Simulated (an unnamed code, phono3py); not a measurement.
Entries from a set of simulations; values are calculated unless marked as measured.

### BAs (F-43m): thermal conductivity with phono3py

It takes space group F-43m (No. 216, cubic). The conventional cell has a = 4.732 Å, b = 4.732 Å, c = 4.732 Å, α = 90.00°, β = 90.00°, γ = 90.00°. Nearest to B lie 4 As at 2.05 Å. As has 4 B at 2.05 Å nearest. Farther neighbours are not listed.

| Quantity | Value |
| --- | --- |
| method | DFT LDA, scalar-relativistic, plane waves, PAW; phono3py on the unnamed code's force constants (and 1 further level or step) |
| program | unnamed code and phono3py 4.10.0 |
| settings of one run | third order supercell 4×4×4, 4×4×4 supercell, pair cutoff 5.307 Å, dipole term on, q-mesh of the transport sums 23×23×23, isotopes natural, solver RTA, delta function tetrahedron |
| notes | The last step of the mesh series (15 to 21) moves κ at 300 K by -1.0 %, while the coarsest mesh gives 213 % of the densest value. A measured thermal conductivity near room temperature is 1160 W/m/K (arxiv:1910.02152); the calculated 1068 W/m/K differs by -8 %. Part of this agreement may be a cancellation, since four-phonon scattering and the shift of frequencies with temperature are both left out, and a relaxation-time value usually lies below the full solution. |
| κ at 300 K, RTA, natural isotopes, mesh 23×23×23 | 1068 W/m/K |
| κ at 300 K, RTA, pure, mesh 23×23×23 | 1271 W/m/K |

On these constants κ of BAs at 300 K is 1068 W/(m K) in the base run, by relaxation time. On the same constants and mesh the unnamed code's figure, which includes its coherence part, and phono3py's, which doesn't, differ by up to 0.5 %; no usable coherence part from phono3py is at hand on this mesh.

Measured cost of this study's runs, whether or not they are used above (LDA, BAs, 2 atoms in the unit cell, supercell 4×4×4, third-order supercell 4×4×4), on shared hosts:

| program | run | k-mesh | cutoff | dense mesh | hardware | runs | wall time |
| --- | --- | --- | --- | --- | --- | --- | --- |
| phono3py | three-phonon scattering from given force constants | – | – | 23×23×23 | 8 threads of Arm Neoverse V2 | 4 | 4.9 to 5.4 min each |
| phono3py | three-phonon scattering from given force constants (altered settings) | – | – | 5×5×5 | 8 threads of Arm Neoverse V2 | 1 | 0.87 s |
| phono3py | three-phonon scattering from given force constants (altered settings) | – | – | 7×7×7 | 8 threads of Arm Neoverse V2 | 1 | 1.1 s |
| phono3py | three-phonon scattering from given force constants (altered settings) | – | – | 11×11×11 | 8 threads of Arm Neoverse V2 | 1 | 4.8 s |
| phono3py | three-phonon scattering from given force constants | – | – | 15×15×15 | 8 threads of Arm Neoverse V2 | 1 | 25 s |
| phono3py | three-phonon scattering from given force constants | – | – | 21×21×21 | 8 threads of Arm Neoverse V2 | 1 | 2.9 min |
| phono3py | three-phonon scattering from given force constants | – | – | 27×27×27 | 8 threads of Arm Neoverse V2 | 1 | 0.87 s |
| phono3py | three-phonon scattering from given force constants (altered settings) | – | – | – | 8 threads of Arm Neoverse V2 | 1 | 4.5 s |
| unnamed code | finite-displacement phonons and thermal conductivity | 8×8×8 | 420 eV | 23×23×23 | 1 × NVIDIA GB200 with 18 threads of Arm Neoverse V2 | 1 | 5.4 min |

Each time is that of one step. Some steps read the files of earlier runs, which need not all be listed here.

[Hosts, paths, dates, database ids (printed as entryN), source tags and the programs' standing remarks are cut or masked in the printed files.]

[A step with changed settings may run another functional than the one named; its input shows which.]

[Pressures of single members of a volume series are the stress at the run's cutoff; with an incomplete basis they can lie off −dE/dV of the same runs, and they are not shown converged.]
